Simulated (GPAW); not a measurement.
**LiTaO3 (R3c): G0W0 with GPAW, start to end**

Aim: the G0W0 gap of LiTaO3 (R3c) on LDA, step by step.

Calculated with GPAW 26.7.0; LDA and many-body steps on it, plane waves.

**1. The starting structure**

Symmetry: R3c, No. 161, trigonal system. The conventional cell has a = 5.154 Å, b = 5.154 Å, c = 13.783 Å, α = 90.00°, β = 90.00°, γ = 120.00°. Li has 6 O at 2.04 to 2.31 Å nearest. Nearest to Ta lie 6 O at 1.91 to 2.07 Å. Nearest to O lie 2 Ta at 1.91 to 2.07 Å and 2 Li at 2.04 to 2.31 Å. Farther neighbours and most contacts between anions are not listed.

The cell and positions come from the Crystallography Open Database and are kept as given unless a step says otherwise. Spin-orbit coupling is left out unless a step names it.

**2. Ground state**

This step: GPAW 26.7.0; DFT, LDA, plane waves, PAW.

The ground-state density comes first.

Contents of run.py:

```python
import json
import numpy as np
from gpaw.mpi import world
from ase import Atoms
from gpaw import GPAW, PW, FermiDirac

atoms = Atoms(['Li', 'Li', 'Ta', 'Ta', 'O', 'O', 'O', 'O', 'O', 'O'],
    cell=[[2.5770000000, 1.4878316437, 4.5943333333],
      [-2.5770000000, 1.4878316437, 4.5943333333],
      [0.0000000000, -2.9756632874, 4.5943333333]],
    scaled_positions=[[0.2808000000, 0.2808000000, 0.2808000000],
      [0.7808000000, 0.7808000000, 0.7808000000],
      [0.0009000000, 0.0009000000, 0.0009000000],
      [0.5009000000, 0.5009000000, 0.5009000000],
      [0.1192700000, 0.3637000000, 0.7264300000],
      [0.7264300000, 0.1192700000, 0.3637000000],
      [0.3637000000, 0.7264300000, 0.1192700000],
      [0.2264300000, 0.8637000000, 0.6192700000],
      [0.8637000000, 0.6192700000, 0.2264300000],
      [0.6192700000, 0.2264300000, 0.8637000000]],
    pbc=(True, True, True))
calc = GPAW(mode=PW(600),
    xc='LDA',
    kpts={'size': (6, 6, 6), 'gamma': True},
    occupations=FermiDirac(0.001),
    nbands=-11,
    convergence={'density': 1e-6, 'bands': -3},
    maxiter=100,
    txt='gs.txt')
atoms.calc = calc
res = {'energy': atoms.get_potential_energy()}
kpts = calc.get_ibz_k_points()
res['kpts'] = kpts
res['eigenvalues'] = [calc.get_eigenvalues(kpt=k) for k in range(len(kpts))]
res['n_electrons'] = calc.get_number_of_electrons()
calc.write('gs.gpw')

if world.rank == 0:
    with open('result.json', 'w') as f:
        json.dump(res, f, default=lambda x: x.tolist())
```

The run is started by

```sh
mpirun -n 4 gpaw python run.py
```

Numbers of over 12 decimals in the logs are rounded to 6 here.

Output:

```text
__  _  _
 | _ |_)|_||  |
 |__||  | ||/\| - 26.7.0

Input parameters:
  mode=PW(ecut=600.0),
  convergence={'density': 1e-06, 'bands': -3},
  kpts=MonkhorstPack(size=(6, 6, 6), gamma=True),
  maxiter=100,
  nbands=-11,
  occupations=Occupations(name='fermi-dirac', width=0.001, fixmagmom=False),
  xc=XC(name='LDA')
  [... matrices ...]
Diagonalizing LCAO Hamiltonian
Converting LCAO to pw mode

            Li

               O
        O
            TaO
          O
                O
          O
            Li

            Ta

Atoms  # Å, Bohr magnetons
|   | symbol |         x |         y |         z |    initial magnetic moments |
| 0 |     Li |  0.000000 |  0.000000 |  3.870266 | ( 0.0000,  0.0000,  0.0000) |
| 1 |     Li | -0.000000 |  0.000000 | 10.761766 | ( 0.0000,  0.0000,  0.0000) |
| 2 |     Ta | -0.000000 | -0.000000 |  0.012405 | ( 0.0000,  0.0000,  0.0000) |
| 3 |     Ta |  0.000000 | -0.000000 |  6.903905 | ( 0.0000,  0.0000,  0.0000) |
| 4 |      O | -0.629896 | -1.443033 |  5.556387 | ( 0.0000,  0.0000,  0.0000) |
| 5 |      O |  1.564651 |  0.176010 |  5.556387 | ( 0.0000,  0.0000,  0.0000) |
| 6 |      O | -0.934755 |  1.267023 |  5.556387 | ( 0.0000,  0.0000,  0.0000) |
| 7 |      O | -1.642245 | -0.220809 |  7.853553 | ( 0.0000,  0.0000,  0.0000) |
| 8 |      O |  0.629896 |  1.532630 |  7.853553 | ( 0.0000,  0.0000,  0.0000) |
| 9 |      O |  1.012349 | -1.311821 |  7.853553 | ( 0.0000,  0.0000,  0.0000) |

Unit cell  # Å
| periodic |         x |         y |        z |  lengths |    angles |
|      yes |  2.577000 |  1.487832 | 4.594333 | 5.473799 | 56.170950 |
|      yes | -2.577000 |  1.487832 | 4.594333 | 5.473799 | 56.170950 |
|      yes |  0.000000 | -2.975663 | 4.594333 | 5.473799 | 56.170950 |

Number of symmetries: 3
Symmetry operations  # r_c * U_cc + t_c -> r_c
|   | kind |            matrix            |
| 0 |  E   |  1, 0, 0,  0, 1, 0,  0, 0, 1 |
| 1 |  C3  |  0, 1, 0,  0, 0, 1,  1, 0, 0 |
| 2 |  C3  |  0, 0, 1,  1, 0, 0,  0, 1, 0 |

BZ-sampling:
  Number of BZ points: 216
  Number of IBZ points: 40

  Monkhorst-Pack size: [6, 6, 6]
  Monkhorst-Pack shift: [0.083333, 0.083333, 0.083333]

K-points  # in reciprocal-cell coordinates
|     |                                coordinates |     weight |
|   0 | (  0.00000000,   0.00000000,   0.00000000) | 0.00462963 |
|   1 | (  0.16666667,   0.00000000,  -0.16666667) | 0.02777778 |
|   2 | (  0.16666667,   0.00000000,   0.00000000) | 0.02777778 |
|   3 | (  0.16666667,   0.16666667,  -0.16666667) | 0.02777778 |
|   4 | (  0.16666667,   0.16666667,   0.00000000) | 0.02777778 |
|   5 | (  0.16666667,   0.16666667,   0.16666667) | 0.00925926 |
|   6 | (  0.33333333,  -0.16666667,  -0.33333333) | 0.02777778 |
|   7 | (  0.33333333,  -0.16666667,  -0.16666667) | 0.02777778 |
|   8 | (  0.33333333,  -0.16666667,   0.00000000) | 0.02777778 |
|   9 | (  0.33333333,  -0.16666667,   0.16666667) | 0.02777778 |
| ... |                                            |            |
|  39 | (  0.50000000,   0.50000000,   0.50000000) | 0.00462963 |

Plane wave coefficients: 3549
Cutoff: 600.0 eV

Spin-components: 1 (collinear spins)
Bands:           43
Projectors:      48
Spin-degeneracy: 2
Datatype:        complex128

  Storage: CPU
  Wave functions: 97_613_440 bytes (24_403_360 per core)
  Projectors: 74_912_640 bytes (18_728_160 per core)
  [... matrices ...]
Parallelization:
  kpt:    4
  domain: 1
  band:   1

Density:
  Valence electrons: 64.0
  Components: 1
  Grid points: [32 32 32]
  Charge: 0.0  # |e|

Potential:
  Grid points: [32 32 32]

species:
  Li:
    name:    Lithium
    Z:       3.0
    valence: 1
    core:    2
    charge:  0.0  # [|e|]
    compensation charges:
      type: gauss
      rc: 0.33  # [Å]
      lmax: 2
    cutoffs:
      filter: 1.91  # [Å]
      core: 2.55  # [Å]
    projectors
    | kind |    occ | energy [eV] | rcut [Å] |
    |   2s |  1.000 |      -2.874 |    1.058 |
    |   2p |  0.000 |      -1.126 |    1.058 |
    |    s |        |      24.338 |    1.058 |

    Using partial waves for Li as LCAO basis

  Ta:
    name:    Tantalum
    Z:       73.0
    valence: 13
    core:    60
    charge:  0.0  # [|e|]
    compensation charges:
      type: gauss
      rc: 0.42  # [Å]
      lmax: 2
    cutoffs:
      filter: 2.36  # [Å]
      core: 3.45  # [Å]
    projectors
    | kind |    occ | energy [eV] | rcut [Å] |
    |   5s |  2.000 |     -72.979 |    1.365 |
    |   6s |  2.000 |      -5.599 |    1.365 |
    |   5p |  6.000 |     -39.590 |    1.349 |
    |   6p |  0.000 |      -1.483 |    1.349 |
    |   5d |  3.000 |      -3.794 |    1.307 |
    |    d |        |      23.417 |    1.307 |

    Using partial waves for Ta as LCAO basis

  O:
    name:    Oxygen
    Z:       8.0
    valence: 6
    core:    2
    charge:  0.0  # [|e|]
    compensation charges:
      type: gauss
      rc: 0.21  # [Å]
      lmax: 2
    cutoffs:
      filter: 1.17  # [Å]
      core: 0.83  # [Å]
    projectors
    | kind |    occ | energy [eV] | rcut [Å] |
    |   2s |  2.000 |     -23.752 |    0.688 |
    |   2p |  4.000 |      -9.195 |    0.598 |
    |    s |        |       3.459 |    0.688 |
    |    p |        |      18.016 |    0.598 |
    |    d |        |       0.000 |    0.619 |

    Using partial waves for O as LCAO basis

Reference energy: -860411.305165  # eV

eigensolver:
  PPCG
  Converge bands: -3
  niter=2

density mixing:
  MSR1-Mixer
  Pratt-step length: 0.05
  Maximum mixing coefficient: 0.75
  Old densities: 10
  SVD Regularization: 0.005
  Good broyden scale: 1.0
  Trust region scale: 1.0
  Backstep threshold: 4.0
  History deletion threshold: 6.0
  Fourier metric: weight=20.0, sigma=0.015

occupation numbers:
  Fermi-Dirac:
    width: 0.0010  # eV

poisson solver:
  ecut: 4800.0  # eV

xc functional:
  name: None

Initialization done in: 4.125 s

convergence criteria:
- Maximum integral of absolute [dens]ity change: 1e-06 electrons / valence electron
- Maximum [total energy] change in last 3 cyles: 0.0005 eV / valence electron
- Maximum integral of absolute [eigenst]ate change: 4e-08 eV^2 / valence electron
maximum number of iterations: 100

SCF iterations
|iter     |     time |      energy | eigst |  dens |
|iter:   1|  | -100.347420 | +0.54 |       |
|iter:   2|  |  -97.170897 | -0.86 | -0.78 |
|iter:   3|  |  -89.353132 | +0.36 | -0.84 |
|iter:   4|  |  -89.235598 | -1.17 | -1.48 |
|iter:   5|  |  -89.209224 | -1.59 | -1.72 |
|iter:   6|  |  -89.206778c| -2.23 | -2.65 |
|iter:   7|  |  -89.206674c| -2.59 | -3.11 |
|iter:   8|  |  -89.206675c| -2.99 | -3.72 |
|iter:   9|  |  -89.206673c| -3.19 | -4.11 |
|iter:  10|  |  -89.206673c| -3.48 | -4.48 |
|iter:  11|  |  -89.206673c| -3.72 | -5.33 |
|iter:  12|  |  -89.206673c| -3.90 | -5.68 |
|iter:  13|  |  -89.206673c| -4.07 | -6.14c|
|iter:  14|  |  -89.206673c| -4.28 | -6.67c|
|iter:  15|  |  -89.206673c| -4.47 | -7.32c|
|iter:  16|  |  -89.206673c| -4.75 | -8.04c|
|iter:  17|  |  -89.206673c| -4.94 | -8.64c|
|iter:  18|  |  -89.206673c| -5.11 | -9.28c|
|iter:  19|  |  -89.206673c| -5.32 | -9.91c|
|iter:  20|  |  -89.206673c| -5.58 |-10.51c|
|iter:  21|  |  -89.206673c| -5.77 |-10.68c|
|iter:  22|  |  -89.206673c| -6.14 |-11.39c|
|iter:  23|  |  -89.206673c| -6.33 |-11.68c|
|iter:  24|  |  -89.206673c| -6.83 |-12.03c|
|iter:  25|  |  -89.206673c| -6.95 |-12.24c|
|iter:  26|  |  -89.206673c| -7.40c|-12.64c|

Converged in 26 steps
SCF loop duration: 32.887 s (1.265 s/step)
Energy contributions relative to reference atoms: (reference = -860411.305165)
  [... matrices ...]
Energy contributions:
  Kinetic:          70.500078
  Coulomb:         -83.294893
  Zero:              0.676918
  External:          0.000000
  Xc:              -77.088775
  Entropy:          -0.000000
  Spinorbit:         0.000000
  ----------------------------
  Free energy:     -89.206673
  Extrapolated:    -89.206673

dipole moment: (-0.000000, 0.000000, -51.510180)  # |e|*Ang

Fermi level: 5.645
Eigenvalues  # (at kpt = [0.000, 0.000, 0.000])
| band index |      eig [eV] | occ [0-2] |
|          0 |       -62.660 |     2.000 |
|        ... |               |           |
|         24 |         3.262 |     2.000 |
|         25 |         3.361 |     2.000 |
|         26 |         3.361 |     2.000 |
|         27 |         3.551 |     2.000 |
|         28 |         3.551 |     2.000 |
|         29 |         3.657 |     2.000 |
|         30 |         4.025 |     2.000 |
|         31 |         4.025 |     2.000 |
|         32 |         7.796 |     0.000 |
[...]
|         36 |         9.882 |     0.000 |
|         37 |        10.417 |     0.000 |
|         38 |        10.880 |     0.000 |
|         39 |        12.989 |     0.000 |
|        ... |               |           |
|         42 |        15.438 |     0.000 |

Gap: 3.749 eV
Transition (v -> c):
  (s=0, k=5, n=31, [0.17, 0.17, 0.17]) -> (s=0, k=0, n=32, [0.00, 0.00, 0.00])
Direct/indirect transitions are different
Direct gap: 3.771 eV
Transition at: (s=0, k=0, n=31, [0.00, 0.00, 0.00])
# Writing to gs.gpw (mode='')
  [... matrices ...]
```

Run time: 39 s. Hardware: 4 MPI ranks of Intel Xeon 6975P-C (Granite Rapids), shared host; peak memory 1.1 GiB; 2.6 min of CPU time.

This step gave:

* total energy: -89.2067 eV
* gap: 3.749 eV
* k of the valence top: 0.1667, 0.1667, 0.1667
* k of the conduction bottom: 0, 0, 0
* least direct gap: 3.771 eV

The gap is indirect, with the least direct gap 0.02 eV higher.

**3. Bands along the symmetry lines**

Levels along a band path, at the cheap level, show where the edges lie and whether the meshes to come will hold them.

Contents of run.py:

```python
import json
import numpy as np
from gpaw.mpi import world
from gpaw import GPAW

path = [[0.000000, 0.000000, 0.000000],
    [-0.062500, -0.062500, -0.062500],
    [-0.125000, -0.125000, -0.125000],
    [-0.187500, -0.187500, -0.187500],
    [-0.250000, -0.250000, -0.250000],
    [-0.312500, -0.312500, -0.312500],
    [-0.375000, -0.375000, -0.375000],
    [-0.437500, -0.437500, -0.437500],
    [-0.500000, -0.500000, -0.500000],
    [-0.500000, -0.467073, -0.532927],
    [-0.500000, -0.434145, -0.565855],
    [-0.500000, -0.401218, -0.598782],
    [-0.500000, -0.368291, -0.631709],
    [-0.500000, -0.335364, -0.664636],
    [-0.500000, -0.302436, -0.697564],
    [-0.500000, -0.269509, -0.730491],
    [-0.500000, -0.236582, -0.763418],
    [-0.236582, 0.236582, -0.500000],
    [-0.207009, 0.207009, -0.500000],
    [-0.177436, 0.177436, -0.500000],
    [-0.147864, 0.147864, -0.500000],
    [-0.118291, 0.118291, -0.500000],
    [-0.088718, 0.088718, -0.500000],
    [-0.059145, 0.059145, -0.500000],
    [-0.029573, 0.029573, -0.500000],
    [0.000000, 0.000000, -0.500000],
    [0.000000, 0.000000, -0.437500],
    [0.000000, 0.000000, -0.375000],
    [0.000000, 0.000000, -0.312500],
    [0.000000, 0.000000, -0.250000],
    [0.000000, 0.000000, -0.187500],
    [0.000000, 0.000000, -0.125000],
    [0.000000, 0.000000, -0.062500],
    [0.000000, 0.000000, 0.000000],
    [0.000000, 0.046036, -0.046036],
    [0.000000, 0.092073, -0.092073],
    [0.000000, 0.138109, -0.138109],
    [0.000000, 0.184145, -0.184145],
    [0.000000, 0.230182, -0.230182],
    [0.000000, 0.276218, -0.276218],
    [0.000000, 0.322255, -0.322255],
    [-0.000000, 0.368291, -0.368291],
    [-0.368291, 0.000000, -0.631709],
    [-0.384755, 0.000000, -0.615245],
    [-0.401218, 0.000000, -0.598782],
    [-0.417682, 0.000000, -0.582318],
    [-0.434145, 0.000000, -0.565855],
    [-0.450609, 0.000000, -0.549391],
    [-0.467073, 0.000000, -0.532927],
    [-0.483536, 0.000000, -0.516464],
    [-0.500000, 0.000000, -0.500000],
    [-0.437500, 0.000000, -0.437500],
    [-0.375000, 0.000000, -0.375000],
    [-0.312500, 0.000000, -0.312500],
    [-0.250000, 0.000000, -0.250000],
    [-0.187500, 0.000000, -0.187500],
    [-0.125000, 0.000000, -0.125000],
    [-0.062500, 0.000000, -0.062500],
    [0.000000, 0.000000, 0.000000]]
calc = GPAW('gs.gpw').fixed_density(kpts=path,
    symmetry='off',
    nbands=42,
    convergence={'bands': 38},
    txt='bands.txt')
res = {}
kpts = calc.get_ibz_k_points()
res['kpts'] = kpts
res['eigenvalues'] = [calc.get_eigenvalues(kpt=k) for k in range(len(kpts))]
res['n_electrons'] = calc.get_number_of_electrons()

if world.rank == 0:
    with open('result.json', 'w') as f:
        json.dump(res, f, default=lambda x: x.tolist())
```

The run is started by

```sh
mpirun -n 4 gpaw python run.py
```

Output:

```text
Diagonalizing LCAO Hamiltonian
Converting LCAO to pw mode
convergence criteria:
- Maximum integral of absolute [eigenst]ate change: 4e-08 eV^2 / valence electron
maximum number of iterations: 100

SCF iterations
|iter     |     time |      energy | eigst |  dens |
|iter:   1|  |             | +0.25 |       |
|iter:   2|  |             | -1.27 |       |
|iter:   3|  |             | -2.43 |       |
[...]
|iter:  10|  |             | -6.59 |       |
|iter:  11|  |             | -7.14 |       |
|iter:  12|  |             | -7.50c|       |
SCF steps: 12
  __  _  _
 | _ |_)|_||  |
 |__||  | ||/\| - 26.7.0

Input parameters:
  mode=PW(ecut=600.0),
  convergence={'bands': 38},
  gpts=array([32, 32, 32]),
  kpts=KPoints(kpts=array([[ 0.      ,  0.      ,  0.      ],
         [-0.0625  , -0.0625  , -0.0625  ],
         [-0.125   , -0.125   , -0.125   ],
         [-0.1875  , -0.1875  , -0.1875  ],
[...]
[-0.5     , -0.467073, -0.532927],
         [-0.5     , -0.434145, -0.565855],
         [-0.5     , -0.401218, -0.598782],
[...]
[-0.5     , -0.236582, -0.763418],
         [-0.236582,  0.236582, -0.5     ],
         [-0.207009,  0.207009, -0.5     ],
         [-0.177436,  0.177436, -0.5     ],
[...]
[-0.059145,  0.059145, -0.5     ],
         [-0.029573,  0.029573, -0.5     ],
         [ 0.      ,  0.      , -0.5     ],
         [ 0.      ,  0.      , -0.4375  ],
         [ 0.      ,  0.      , -0.375   ],
[...]
[ 0.      ,  0.      , -0.0625  ],
         [ 0.      ,  0.      ,  0.      ],
         [ 0.      ,  0.046036, -0.046036],
         [ 0.      ,  0.092073, -0.092073],
         [ 0.      ,  0.138109, -0.138109],
         [ 0.      ,  0.184145, -0.184145],
         [ 0.      ,  0.230182, -0.230182],
         [ 0.      ,  0.276218, -0.276218],
         [ 0.      ,  0.322255, -0.322255],
         [-0.      ,  0.368291, -0.368291],
         [-0.368291,  0.      , -0.631709],
         [-0.384755,  0.      , -0.615245],
         [-0.401218,  0.      , -0.598782],
[...]
[-0.467073,  0.      , -0.532927],
         [-0.483536,  0.      , -0.516464],
[...]
[-0.125   ,  0.      , -0.125   ],
         [-0.0625  ,  0.      , -0.0625  ],
         [ 0.      ,  0.      ,  0.      ]])),
  maxiter=100,
  nbands=42,
  occupations=Occupations(name='fermi-dirac', width=0.001, fixmagmom=False),
  parallel={},
  symmetry=Symmetry(point_group=False, time_reversal=False),
  xc=XC(name='LDA')
```

The job ended after 29 s (4 MPI ranks; peak memory 1.2 GiB).

This step gave:

- gap: 3.751 eV
- k of the valence top: -0.125, -0.125, -0.125
- k of the conduction bottom: 0, 0, 0
- least direct gap: 3.771 eV

The gap is 3.751 eV, +0.001 eV from the run before at this level.

Electronic bands along the path, in eV, zero at the top of the highest filled band:

```tsv
point	band 29	band 30	band 31	band 32	band 33	band 34	band 35	band 36
Γ	-0.49	-0.39	-0.02	-0.02	3.75	3.75	4.11	5.84
halfway	-0.54	-0.54	-0.03	-0.03	4.37	4.37	4.42	5.94
T	-0.30	-0.30	-0.30	-0.30	5.13	5.13	5.43	5.43
halfway	-0.59	-0.59	-0.29	-0.29	4.72	4.72	5.31	5.31
H2	-0.70	-0.70	-0.31	-0.31	4.32	4.32	5.18	5.18
jump to H0	-0.70	-0.70	-0.31	-0.31	4.32	4.32	5.18	5.18
halfway	-0.48	-0.48	-0.22	-0.22	4.31	4.31	5.24	5.24
L	-0.36	-0.36	-0.24	-0.24	4.55	4.55	5.23	5.23
halfway	-0.42	-0.36	-0.19	-0.07	4.03	4.07	4.49	5.73
Γ	-0.49	-0.39	-0.02	-0.02	3.75	3.75	4.11	5.84
halfway	-0.46	-0.35	-0.29	-0.03	4.09	4.36	4.51	5.42
S0	-0.84	-0.53	-0.45	-0.15	3.95	4.49	5.16	5.22
jump to S2	-0.84	-0.53	-0.45	-0.15	3.95	4.49	5.16	5.22
halfway	-0.86	-0.66	-0.43	-0.20	3.83	4.48	5.12	5.18
F	-0.89	-0.59	-0.45	-0.26	3.82	4.47	5.08	5.16
halfway	-0.58	-0.40	-0.22	-0.10	3.84	4.48	4.67	5.28
Γ	-0.49	-0.39	-0.02	-0.02	3.75	3.75	4.11	5.84
```

**4. Empty states on the mesh, 4×4×4 mesh, 94 bands**

The sums over transitions need many empty states on a uniform mesh; this step solves for them.

Contents of run.py:

```python
import json
import numpy as np
from gpaw.mpi import world
from gpaw import GPAW

calc = GPAW('gs.gpw').fixed_density(kpts={'size': (4, 4, 4), 'gamma': True},
    nbands=109,
    convergence={'bands': 94},
    txt='nscf.txt')
calc.write('full.gpw', mode='all')
res = {}
kpts = calc.get_ibz_k_points()
res['kpts'] = kpts
res['eigenvalues'] = [calc.get_eigenvalues(kpt=k) for k in range(len(kpts))]
res['n_electrons'] = calc.get_number_of_electrons()

if world.rank == 0:
    with open('result.json', 'w') as f:
        json.dump(res, f, default=lambda x: x.tolist())
```

The run is started by

```sh
mpirun -n 4 gpaw python run.py
```

Output:

```text
Diagonalizing LCAO Hamiltonian
Converting LCAO to pw mode
convergence criteria:
- Maximum integral of absolute [eigenst]ate change: 4e-08 eV^2 / valence electron
maximum number of iterations: 100

SCF iterations
|iter     |     time |      energy | eigst |  dens |
|iter:   1|  |             | +3.36 |       |
|iter:   2|  |             | +2.06 |       |
|iter:   3|  |             | +0.96 |       |
[...]
|iter:  11|  |             | -6.20 |       |
|iter:  12|  |             | -7.10 |       |
|iter:  13|  |             | -7.47c|       |
SCF steps: 13
  __  _  _
 | _ |_)|_||  |
 |__||  | ||/\| - 26.7.0

Input parameters:
  mode=PW(ecut=600.0),
  convergence={'bands': 94},
  gpts=array([32, 32, 32]),
  kpts=MonkhorstPack(size=(4, 4, 4), gamma=True),
  maxiter=100,
  nbands=109,
  occupations=Occupations(name='fermi-dirac', width=0.001, fixmagmom=False),
  parallel={},
  xc=XC(name='LDA')
# Writing to full.gpw (mode='all')
  [... matrices ...]

timing:  # [seconds]
  Total: 0.103  # ━━━━━━━━━━━━━━━━━━━━━━━━━━━━━━━━━━━━━━━━━━━━━━━━━━━━━━━━━━━
```

Wall time 24 s (4 MPI ranks); peak memory 1.2 GiB; 94 s of CPU time.

This step gave:

```
gap                                                           : 3.771 eV
k of the valence top                                          : 0, 0, 0
k of the conduction bottom                                    : 0, 0, 0
least direct gap                                              : 3.771 eV
k points computed                                             : 14
lowest point of the top converged band, above the valence top : 36.02 eV
```

On this mesh the gap is 3.771 eV.

(Continued in part 2 of 2.)

[Paths, hosts, dates, memory and timing lines, banners, echoed tables and standing remarks are left out of the program output.]

[Logs are printed without paths, hosts, clocks, repeated set-up lines and the standing remarks that a program may print on its own settings, such as how far it seeks lower states.]

[Runs of the session that timed out or met a known fault of the program may be left out.]

[Hosts, paths, dates, database ids (printed as entryN), source tags and the programs' standing remarks are cut or masked in the printed files.]
